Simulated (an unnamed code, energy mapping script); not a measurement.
# MnHO2 monolayer: energy mapping under PBE+U with a computed U, part 2 of 3

Aim: the exchange couplings of MnHO2 monolayer from the energies of a few collinear orders, and the ordering temperature that they give.

PBE with U on Mn d by linear response, ortho-atomic projectors; plane waves, U on orthogonalised atomic orbitals unless named otherwise, collinear spin, no spin–orbit coupling.

So far. Step 4 (Order 1: parallel, cell A of 8 atoms): The run ends ferromagnetic.

**5. Order 2: compensated +−, cell A of 8 atoms**

Level of this step: PBE with U = 5.32 eV on Mn d, ortho-atomic projectors (unnamed code).

This order reverses 2 of the 2 neighbours at 2.89 Å, 2 of the 4 neighbours at 3.18 Å and 2 of the 4 neighbours at 5.17 Å, counted for an average magnetic atom.

File input.yaml:

```yaml
crystal:
  lattice:
    - [3.17684992, 5.8e-08, 0.0]
    - [-2.62564784, 5.145010082, 0.0]
    - [0.0, 0.0, 18.054585]
  atoms:
    - { symbol: Mn, position: [0.053683, 0.0134205, 0.531876], spin: 4.5 }
    - { symbol: Mn, position: [0.053683, 0.5134205, 0.531876], spin: -4.5 }
    - { symbol: O, position: [0.779624, 0.19490575, 0.472568] }
    - { symbol: O, position: [0.779624, 0.69490575, 0.472568] }
    - { symbol: O, position: [0.336483, 0.3341205, 0.584593] }
    - { symbol: O, position: [0.336483, 0.8341205, 0.584593] }
    - { symbol: H, position: [0.806098, 0.20152425, 0.415407] }
    - { symbol: H, position: [0.806098, 0.70152425, 0.415407] }
magnetization:
  spin_polarized: true
kpoints:
  mp_grid: { grid: [9, 5, 1] }
hamiltonian:
  xc: pbe
  hubbard:
    sites:
      - { species: Mn, l: d, u_eff: 5.32 }
      - { site: 0, l: d, u_eff: 5.32, starting_ns: [{ spin: up, occupation_matrix: mn1_major }, { spin: down, occupation_matrix: mn1_minor }] }
      - { site: 1, l: d, u_eff: 5.32, starting_ns: [{ spin: up, occupation_matrix: mn1_minor }, { spin: down, occupation_matrix: mn1_major }] }
    projectors: ortho-atomic
    occupation_matrices:
      mn1_major:
        matrix:
          - [0.996, -0.001, 0.0, -0.002, -0.002]
          - [-0.001, 0.938, 0.097, 0.067, -0.054]
          - [0.0, 0.097, 0.797, -0.138, 0.097]
          - [-0.002, 0.067, -0.138, 0.901, 0.065]
          - [-0.002, -0.054, 0.097, 0.065, 0.943]
      mn1_minor:
        matrix:
          - [0.058, -0.009, -0.004, 0.004, 0.006]
          - [-0.009, 0.106, -0.037, -0.018, 0.047]
          - [-0.004, -0.037, 0.16, 0.075, -0.037]
          - [0.004, -0.018, 0.075, 0.124, -0.014]
          - [0.006, 0.047, -0.037, -0.014, 0.115]
scf:
  occupations: { method: fermi_dirac, width: 0.05 }
output:
  eigenvalues: true
```

Started as:

```
$ dft run input.yaml --threads 4 --pin off --max-ram 8192MiB --backend cpu --events-out ev --progress --plain --runs-dir out
```

Numbers of over 12 decimals in the logs are rounded to 6 here.

What it wrote:

```text
[...]
Crystal: 8 atoms, lattice volume = 295.101 Å³
Basis set: ecut = 420 eV, 5785 PW (Γ)
Bands: 41, of which v1, the nominal top of the filled ones, is band 28 counted from 1 (27 counted from 0)
Symmetry: 1 space group operations
[...]
k-points: 23 of 45 (time reversal used)
[...]
Starting moments: Σ|m| = 9 μB on 2 of 8 sites
[...]
SCF iter   1: F=—  HF=-10100.321138 eV  |F-HF|=—  |Δ(HF+E_count)|=         —  Δρ=5.00e-2 (↑5.00e-2 ↓5.00e-2)  dr2=2.98e1  dr2_m=9.37e-1  M=0.000 μB ∫|m|=8.328 μB  β_m=0.30  ethr=3.10e-3  ⟨swp⟩=6.7  Hψ=4079  notcnv=0  defer=69
[...]
SCF iter  15: F=—  HF=-10094.019123 eV  |F-HF|=—  |Δ(HF+E_count)|=   1.20e-4  Δρ=2.24e-4 (↑2.24e-4 ↓2.24e-4)  dr2=1.16e-5  dr2_m=1.33e-4  M=0.000 μB ∫|m|=8.578 μB  β_m=0.30  ethr=3.77e-9  ⟨swp⟩=2.0  Hψ=1500  notcnv=0  defer=87
[...]
spin-set hold released at iteration 15 (site moments' squared step at or under half its running peak, from the soft ceiling on): the magnetisation degrees of freedom join the quasi-Newton model from the next iteration; the mixer history was flushed
SCF iter  16: F=—  HF=-10094.019200 eV  |F-HF|=—  |Δ(HF+E_count)|=   7.70e-5  Δρ=1.84e-4 (↑1.84e-4 ↓1.84e-4)  dr2=1.16e-6  dr2_m=9.10e-5  M=0.000 μB ∫|m|=8.576 μB  β_m=0.65  ethr=3.77e-9  ⟨swp⟩=2.2  Hψ=1482  notcnv=0  defer=87
[...]
SCF iter  21: F=-10094.019375 eV  HF=-10094.019375 eV  |F-HF|=4.28e-9  |Δ(HF+E_count)|=   2.10e-8  Δρ=2.44e-6 (↑2.44e-6 ↓2.44e-6)  dr2=1.78e-8  dr2_m=1.07e-8  M=0.000 μB ∫|m|=8.562 μB  ethr=1.79e-10  ⟨swp⟩=14.4  Hψ=4610  notcnv=0
SCF 1 converged in 21 iterations: F = -10094.019375 eV  dr2 = 1.78e-8
[...]
SCF converged after 21 iterations
Magnetization: 0.0000 μB (28.0000 up, 28.0000 down)
Absolute magnetization: 8.5848 μB (∫|ρ↑−ρ↓|, with the PAW one-centre terms)
[...]
Per-site moments (μB) at R_I (Å): [(3.397283, 0.786090), (-3.397283, 0.786090), (0.011723, 0.426828), (-0.011723, 0.426828), (-0.043379, 0.786090), (0.043379, 0.786090), (0.00112627, 0.426828), (-0.00112627, 0.426828)]
Free energy (F): -10094.019375 eV
[...]
Internal energy: -10094.019349 eV  (E = F + TS)
E sigma→0 (E₀):  -10094.019362 eV
Entropy (-TS):   -0.000026 eV (-0.003 meV/atom)
Fermi energy:    -1.150702 eV
[...]
--- Specified on-site occupations, and those of the state reported ---
  electrons in the specified blocks: 10.2760 specified, 10.2913 found
[...]
--- Band table (eV; the first three rows and the last of 46) ---
  k-point 0 ↑: bands = [... 24 lower, -3.3961, -3.0637, -2.7878, -1.5803, -0.7761, 0.2255, 2.0960, 2.3812, ... 9 higher]
  k-point 1 ↑: bands = [... 24 lower, -3.3758, -2.9278, -2.7257, -1.6010, -0.5770, 0.0591, 2.0533, 2.2577, ... 9 higher]
  k-point 2 ↑: bands = [... 24 lower, -3.2671, -2.7823, -2.5412, -1.6981, -0.4020, 0.1296, 1.0285, 2.2888, ... 9 higher]
  k-point 22 ↓: bands = [... 24 lower, -3.8628, -3.2444, -2.5945, -2.2089, -0.0125, 1.6658, 2.5320, 2.6138, ... 9 higher]
Occupation matrices written to <dir>
```

Wall time 15 s (4 threads of Arm Neoverse V1, shared host); peak memory 0.84 GiB.

Spin moment in the sphere by atom:

| atom | spin moment in the sphere (μB) |
| --- | --- |
| Mn1 | 3.40 |
| Mn2 | -3.40 |
| O3 | 0.01 |
| O4 | -0.01 |
| O5 | -0.04 |
| O6 | 0.04 |
| H7 | 0.00 |
| H8 | 0.00 |

The run ends antiferromagnetic, 18.39 meV a magnetic atom above the parallel order of its cell.

**6. Parallel start in cell B (8 atoms)**

A new cell needs its own zero of energy.

This run holds the same structure in another cell (a 3.177 → 6.354 Å, b 5.776 → 2.888 Å).

File input.yaml:

```yaml
crystal:
  lattice:
    - [6.35369984, 1.16e-07, 0.0]
    - [-1.31282392, 2.572505041, 0.0]
    - [0.0, 0.0, 18.054585]
  atoms:
    - { symbol: Mn, position: [0.0268415, 0.026841, 0.531876], spin: 4.5 }
    - { symbol: Mn, position: [0.5268415, 0.026841, 0.531876], spin: 4.5 }
    - { symbol: O, position: [0.389812, 0.3898115, 0.472568] }
    - { symbol: O, position: [0.889812, 0.3898115, 0.472568] }
    - { symbol: O, position: [0.1682415, 0.668241, 0.584593] }
    - { symbol: O, position: [0.6682415, 0.668241, 0.584593] }
    - { symbol: H, position: [0.403049, 0.4030485, 0.415407] }
    - { symbol: H, position: [0.903049, 0.4030485, 0.415407] }
magnetization:
  spin_polarized: true
kpoints:
  mp_grid: { grid: [5, 10, 1] }
hamiltonian:
  xc: pbe
  hubbard:
    sites:
      - { species: Mn, l: d, u_eff: 5.32 }
      - { site: 0, l: d, u_eff: 5.32, starting_ns: [{ spin: up, occupation_matrix: mn1_major }, { spin: down, occupation_matrix: mn1_minor }] }
      - { site: 1, l: d, u_eff: 5.32, starting_ns: [{ spin: up, occupation_matrix: mn1_major }, { spin: down, occupation_matrix: mn1_minor }] }
    projectors: ortho-atomic
    occupation_matrices:
      mn1_major:
        matrix:
          - [0.996, -0.001, 0.0, -0.002, -0.002]
          - [-0.001, 0.938, 0.097, 0.067, -0.054]
          - [0.0, 0.097, 0.797, -0.138, 0.097]
          - [-0.002, 0.067, -0.138, 0.901, 0.065]
          - [-0.002, -0.054, 0.097, 0.065, 0.943]
      mn1_minor:
        matrix:
          - [0.058, -0.009, -0.004, 0.004, 0.006]
          - [-0.009, 0.106, -0.037, -0.018, 0.047]
          - [-0.004, -0.037, 0.16, 0.075, -0.037]
          - [0.004, -0.018, 0.075, 0.124, -0.014]
          - [0.006, 0.047, -0.037, -0.014, 0.115]
scf:
  occupations: { method: fermi_dirac, width: 0.05 }
output:
  eigenvalues: true
```

What it wrote:

```text
[...]
k-point 1 ↑: bands = [... 24 lower, -5.2182, -4.3688, -4.2168, -3.8437, -3.5021, -2.5025, -1.9196, -1.1043, ... 9 higher]
  k-point 2 ↑: bands = [... 24 lower, -5.2773, -4.4527, -4.1214, -3.8617, -3.2554, -2.4410, -1.9877, -1.4399, ... 9 higher]
  k-point 25 ↓: bands = [... 24 lower, -0.1721, 1.1985, 2.2628, 2.2767, 2.5304, 2.7747, 2.9281, 2.9787, ... 9 higher]
Occupation matrices written to <dir>
[key lines of the parts left out:]
SCF converged after 16 iterations
Magnetization: 7.9988 μB (31.9994 up, 24.0006 down)
Free energy (F): -10094.056527 eV
Fermi energy:    -0.861810 eV
```

Elapsed: 26 s, on 4 threads; peak memory 0.91 GiB; 1.7 min of CPU time.

The run ends ferromagnetic. For each magnetic atom its energy differs from the parallel run of the first cell by 0.09 meV, an error that one common reference would have brought in.

**7. Compensated +− start in cell B (8 atoms)**

This order reverses 0 of the 2 neighbours at 2.89 Å, 4 of the 4 neighbours at 3.18 Å and 4 of the 4 neighbours at 5.17 Å, counted for an average magnetic atom.

Changes to input.yaml since step 6:

```diff
@@ -7,3 +7,3 @@
     - { symbol: Mn, position: [0.0268415, 0.026841, 0.531876], spin: 4.5 }
-    - { symbol: Mn, position: [0.5268415, 0.026841, 0.531876], spin: 4.5 }
+    - { symbol: Mn, position: [0.5268415, 0.026841, 0.531876], spin: -4.5 }
     - { symbol: O, position: [0.389812, 0.3898115, 0.472568] }
@@ -24,3 +24,3 @@
       - { site: 0, l: d, u_eff: 5.32, starting_ns: [{ spin: up, occupation_matrix: mn1_major }, { spin: down, occupation_matrix: mn1_minor }] }
-      - { site: 1, l: d, u_eff: 5.32, starting_ns: [{ spin: up, occupation_matrix: mn1_major }, { spin: down, occupation_matrix: mn1_minor }] }
+      - { site: 1, l: d, u_eff: 5.32, starting_ns: [{ spin: up, occupation_matrix: mn1_minor }, { spin: down, occupation_matrix: mn1_major }] }
     projectors: ortho-atomic
```

What it wrote:

```text
[...]
Crystal: 8 atoms, lattice volume = 295.101 Å³
Basis set: ecut = 420 eV, 5771 PW (Γ)
Bands: 41, of which v1, the nominal top of the filled ones, is band 28 counted from 1 (27 counted from 0)
Symmetry: 1 space group operations
k-points: 26 of 50 (time reversal used)
[...]
Starting moments: Σ|m| = 9 μB on 2 of 8 sites
[...]
k-point 1 ↑: bands = [... 24 lower, -3.6771, -3.4151, -2.4768, -1.6969, -0.5228, 0.4327, 2.1172, 2.3394, ... 9 higher]
  k-point 2 ↑: bands = [... 24 lower, -3.5515, -3.2401, -2.3851, -1.9614, -0.2647, 0.2524, 2.0613, 2.5870, ... 9 higher]
  k-point 25 ↓: bands = [... 24 lower, -3.4513, -3.3673, -2.4589, -1.9342, -0.2252, 0.4422, 1.3318, 2.3026, ... 9 higher]
Occupation matrices written to <dir>
[key lines of the parts left out:]
SCF converged after 21 iterations
Magnetization: 0.0000 μB (28.0000 up, 28.0000 down)
Free energy (F): -10094.046688 eV
Fermi energy:    -1.150396 eV
```

Wall time 34 s (4 threads); peak memory 0.94 GiB; 2.2 min of CPU time.

The run ends antiferromagnetic, 4.64 meV a magnetic atom above the parallel order of its cell.

**8. Parallel start in cell C (12 atoms)**

The parallel order again, as the reference for this cell.

File input.yaml:

```yaml
crystal:
  lattice:
    - [3.17684992, 5.8e-08, 0.0]
    - [-3.93847176, 7.717515123, 0.0]
    - [0.0, 0.0, 18.054585]
  atoms:
    - { symbol: Mn, position: [0.053683, 0.008947, 0.531876], spin: 4.5 }
    - { symbol: Mn, position: [0.053683, 0.342280333, 0.531876], spin: 4.5 }
    - { symbol: Mn, position: [0.053683, 0.675613667, 0.531876], spin: 4.5 }
    - { symbol: O, position: [0.779624, 0.129937167, 0.472568] }
    - { symbol: O, position: [0.779624, 0.4632705, 0.472568] }
    - { symbol: O, position: [0.779624, 0.796603833, 0.472568] }
    - { symbol: O, position: [0.336483, 0.222747, 0.584593] }
    - { symbol: O, position: [0.336483, 0.556080333, 0.584593] }
    - { symbol: O, position: [0.336483, 0.889413667, 0.584593] }
    - { symbol: H, position: [0.806098, 0.1343495, 0.415407] }
    - { symbol: H, position: [0.806098, 0.467682833, 0.415407] }
    - { symbol: H, position: [0.806098, 0.801016167, 0.415407] }
magnetization:
  spin_polarized: true
kpoints:
  mp_grid: { grid: [9, 4, 1] }
hamiltonian:
  xc: pbe
  hubbard:
    sites:
      - { species: Mn, l: d, u_eff: 5.32 }
      - { site: 0, l: d, u_eff: 5.32, starting_ns: [{ spin: up, occupation_matrix: mn1_major }, { spin: down, occupation_matrix: mn1_minor }] }
      - { site: 1, l: d, u_eff: 5.32, starting_ns: [{ spin: up, occupation_matrix: mn1_major }, { spin: down, occupation_matrix: mn1_minor }] }
      - { site: 2, l: d, u_eff: 5.32, starting_ns: [{ spin: up, occupation_matrix: mn1_major }, { spin: down, occupation_matrix: mn1_minor }] }
    projectors: ortho-atomic
    occupation_matrices:
      mn1_major:
        matrix:
          - [0.996, -0.001, 0.0, -0.002, -0.002]
          - [-0.001, 0.938, 0.097, 0.067, -0.054]
          - [0.0, 0.097, 0.797, -0.138, 0.097]
          - [-0.002, 0.067, -0.138, 0.901, 0.065]
          - [-0.002, -0.054, 0.097, 0.065, 0.943]
      mn1_minor:
        matrix:
          - [0.058, -0.009, -0.004, 0.004, 0.006]
          - [-0.009, 0.106, -0.037, -0.018, 0.047]
          - [-0.004, -0.037, 0.16, 0.075, -0.037]
          - [0.004, -0.018, 0.075, 0.124, -0.014]
          - [0.006, 0.047, -0.037, -0.014, 0.115]
scf:
  occupations: { method: fermi_dirac, width: 0.05 }
output:
  eigenvalues: true
```

What it wrote:

```text
[...]
Crystal: 12 atoms, lattice volume = 442.651 Å³
Basis set: ecut = 420 eV, 8661 PW (Γ)
Bands: 61, of which v1, the nominal top of the filled ones, is band 42 counted from 1 (41 counted from 0)
Symmetry: 3 space group operations
[...]
k-points: 19 of 36 (time reversal used)
[...]
Starting moments: Σ|m| = 13.5 μB on 3 of 12 sites
[...]
k-point 1 ↑: bands = [... 38 lower, -4.4547, -4.1817, -3.9198, -3.8286, -3.3757, -2.5834, -2.5334, -1.6286, ... 15 higher]
  k-point 2 ↑: bands = [... 38 lower, -4.3910, -4.3910, -3.8514, -3.8514, -3.4546, -2.4234, -2.4234, -1.6228, ... 15 higher]
  k-point 18 ↓: bands = [... 38 lower, 2.0118, 2.2774, 2.2861, 2.6974, 2.9226, 2.9844, 3.0086, 3.0196, ... 15 higher]
Occupation matrices written to <dir>
[key lines of the parts left out:]
SCF converged after 16 iterations
Magnetization: 11.9981 μB (47.9991 up, 36.0009 down)
Free energy (F): -15141.085045 eV
Fermi energy:    -0.860700 eV
```

It took 46 s on 4 threads; peak memory 1.4 GiB.

The run ends ferromagnetic. For each magnetic atom its energy differs from the parallel run of the first cell by 0.01 meV, an error that one common reference would have brought in.

**9. Run 6 (uncompensated ++−; cell C, 12 atoms)**

This order reverses 1.33 of the 2 neighbours at 2.89 Å, 1.33 of the 4 neighbours at 3.18 Å and 2.67 of the 4 neighbours at 5.17 Å, counted for an average magnetic atom.

Changes to input.yaml since step 8:

```diff
@@ -8,3 +8,3 @@
     - { symbol: Mn, position: [0.053683, 0.342280333, 0.531876], spin: 4.5 }
-    - { symbol: Mn, position: [0.053683, 0.675613667, 0.531876], spin: 4.5 }
+    - { symbol: Mn, position: [0.053683, 0.675613667, 0.531876], spin: -4.5 }
     - { symbol: O, position: [0.779624, 0.129937167, 0.472568] }
@@ -29,3 +29,3 @@
       - { site: 1, l: d, u_eff: 5.32, starting_ns: [{ spin: up, occupation_matrix: mn1_major }, { spin: down, occupation_matrix: mn1_minor }] }
-      - { site: 2, l: d, u_eff: 5.32, starting_ns: [{ spin: up, occupation_matrix: mn1_major }, { spin: down, occupation_matrix: mn1_minor }] }
+      - { site: 2, l: d, u_eff: 5.32, starting_ns: [{ spin: up, occupation_matrix: mn1_minor }, { spin: down, occupation_matrix: mn1_major }] }
     projectors: ortho-atomic
```

What it wrote:

```text
[...]
Crystal: 12 atoms, lattice volume = 442.651 Å³
Basis set: ecut = 420 eV, 8661 PW (Γ)
Bands: 61, of which v1, the nominal top of the filled ones, is band 42 counted from 1 (41 counted from 0)
Symmetry: 1 space group operations
[...]
k-points: 19 of 36 (time reversal used)
[...]
Starting moments: Σ|m| = 13.5 μB on 3 of 12 sites
[...]
k-point 1 ↑: bands = [... 38 lower, -3.3948, -3.0040, -2.7873, -2.5033, -1.7126, -1.3414, -0.6228, -0.3537, ... 15 higher]
  k-point 2 ↑: bands = [... 38 lower, -3.4299, -2.9980, -2.7553, -2.4356, -1.6724, -1.3542, -0.3805, -0.3138, ... 15 higher]
  k-point 18 ↓: bands = [... 38 lower, -2.5806, -2.1355, -0.0946, 1.6654, 2.0464, 2.3729, 2.4790, 2.5365, ... 15 higher]
Occupation matrices written to <dir>
[key lines of the parts left out:]
SCF converged after 23 iterations
Magnetization: 3.9998 μB (43.9999 up, 40.0001 down)
Free energy (F): -15141.044855 eV
Fermi energy:    -1.030764 eV
```

Wall time 62 s (4 threads); peak memory 1.4 GiB; 3.9 min of CPU time.

The run ends ferrimagnetic, 13.15 meV a magnetic atom above the parallel order of its cell.

**10. Run 7 (parallel; cell D, 12 atoms)**

The parallel order again, as the reference for this cell.

This run holds the same structure in another cell (a 3.177 → 9.531 Å, b 8.664 → 2.888 Å).

File input.yaml:

```yaml
crystal:
  lattice:
    - [9.53054976, 1.74e-07, 0.0]
    - [-1.31282392, 2.572505041, 0.0]
    - [0.0, 0.0, 18.054585]
  atoms:
    - { symbol: Mn, position: [0.017894333, 0.026841, 0.531876], spin: 4.5 }
    - { symbol: Mn, position: [0.351227667, 0.026841, 0.531876], spin: 4.5 }
    - { symbol: Mn, position: [0.684561, 0.026841, 0.531876], spin: 4.5 }
    - { symbol: O, position: [0.259874667, 0.3898115, 0.472568] }
    - { symbol: O, position: [0.593208, 0.3898115, 0.472568] }
    - { symbol: O, position: [0.926541333, 0.3898115, 0.472568] }
    - { symbol: O, position: [0.112161, 0.668241, 0.584593] }
    - { symbol: O, position: [0.445494333, 0.668241, 0.584593] }
    - { symbol: O, position: [0.778827667, 0.668241, 0.584593] }
    - { symbol: H, position: [0.268699333, 0.4030485, 0.415407] }
    - { symbol: H, position: [0.602032667, 0.4030485, 0.415407] }
    - { symbol: H, position: [0.935366, 0.4030485, 0.415407] }
magnetization:
  spin_polarized: true
kpoints:
  mp_grid: { grid: [4, 12, 1] }
hamiltonian:
  xc: pbe
  hubbard:
    sites:
      - { species: Mn, l: d, u_eff: 5.32 }
      - { site: 0, l: d, u_eff: 5.32, starting_ns: [{ spin: up, occupation_matrix: mn1_major }, { spin: down, occupation_matrix: mn1_minor }] }
      - { site: 1, l: d, u_eff: 5.32, starting_ns: [{ spin: up, occupation_matrix: mn1_major }, { spin: down, occupation_matrix: mn1_minor }] }
      - { site: 2, l: d, u_eff: 5.32, starting_ns: [{ spin: up, occupation_matrix: mn1_major }, { spin: down, occupation_matrix: mn1_minor }] }
    projectors: ortho-atomic
    occupation_matrices:
      mn1_major:
        matrix:
          - [0.996, -0.001, 0.0, -0.002, -0.002]
          - [-0.001, 0.938, 0.097, 0.067, -0.054]
          - [0.0, 0.097, 0.797, -0.138, 0.097]
          - [-0.002, 0.067, -0.138, 0.901, 0.065]
          - [-0.002, -0.054, 0.097, 0.065, 0.943]
      mn1_minor:
        matrix:
          - [0.058, -0.009, -0.004, 0.004, 0.006]
          - [-0.009, 0.106, -0.037, -0.018, 0.047]
          - [-0.004, -0.037, 0.16, 0.075, -0.037]
          - [0.004, -0.018, 0.075, 0.124, -0.014]
          - [0.006, 0.047, -0.037, -0.014, 0.115]
scf:
  occupations: { method: fermi_dirac, width: 0.05 }
output:
  eigenvalues: true
```

What it wrote:

```text
[...]
Crystal: 12 atoms, lattice volume = 442.651 Å³
Basis set: ecut = 420 eV, 8657 PW (Γ)
Bands: 61, of which v1, the nominal top of the filled ones, is band 42 counted from 1 (41 counted from 0)
Symmetry: 3 space group operations
k-points: 26 of 48 (time reversal used)
[...]
Starting moments: Σ|m| = 13.5 μB on 3 of 12 sites
[...]
k-point 1 ↑: bands = [... 38 lower, -4.1809, -4.1475, -3.9212, -3.8276, -3.3695, -2.9092, -2.5322, -2.0003, ... 15 higher]
  k-point 2 ↑: bands = [... 38 lower, -4.3900, -4.2206, -3.8504, -3.8330, -3.3221, -2.5973, -2.4222, -1.9761, ... 15 higher]
  k-point 25 ↓: bands = [... 38 lower, 2.1667, 2.4489, 2.4489, 2.4625, 2.9221, 2.9648, 2.9648, 3.0091, ... 15 higher]
Occupation matrices written to <dir>
[key lines of the parts left out:]
SCF converged after 17 iterations
Magnetization: 11.9983 μB (47.9992 up, 36.0008 down)
Free energy (F): -15141.085006 eV
Fermi energy:    -0.859565 eV
```

It took 62 s on 4 threads; peak memory 1.6 GiB.

The run ends ferromagnetic. For each magnetic atom its energy differs from the parallel run of the first cell by 0.02 meV, an error that one common reference would have brought in.

[end of part 2 of 3]

[Logs and program files are shortened in this print: banners, set-up blocks, solver, clock and traceback lines can be left out without a mark of their own.]

[Logs are printed without paths, hosts, clocks, repeated set-up lines and the standing remarks that a program may print on its own settings, such as how far it seeks lower states.]

[Hosts, paths, dates, database ids (printed as entryN), source tags and the programs' standing remarks are cut or masked in the printed files.]

[Where a cell is said to come from a database of computed structures, the database is the Materials Project.]
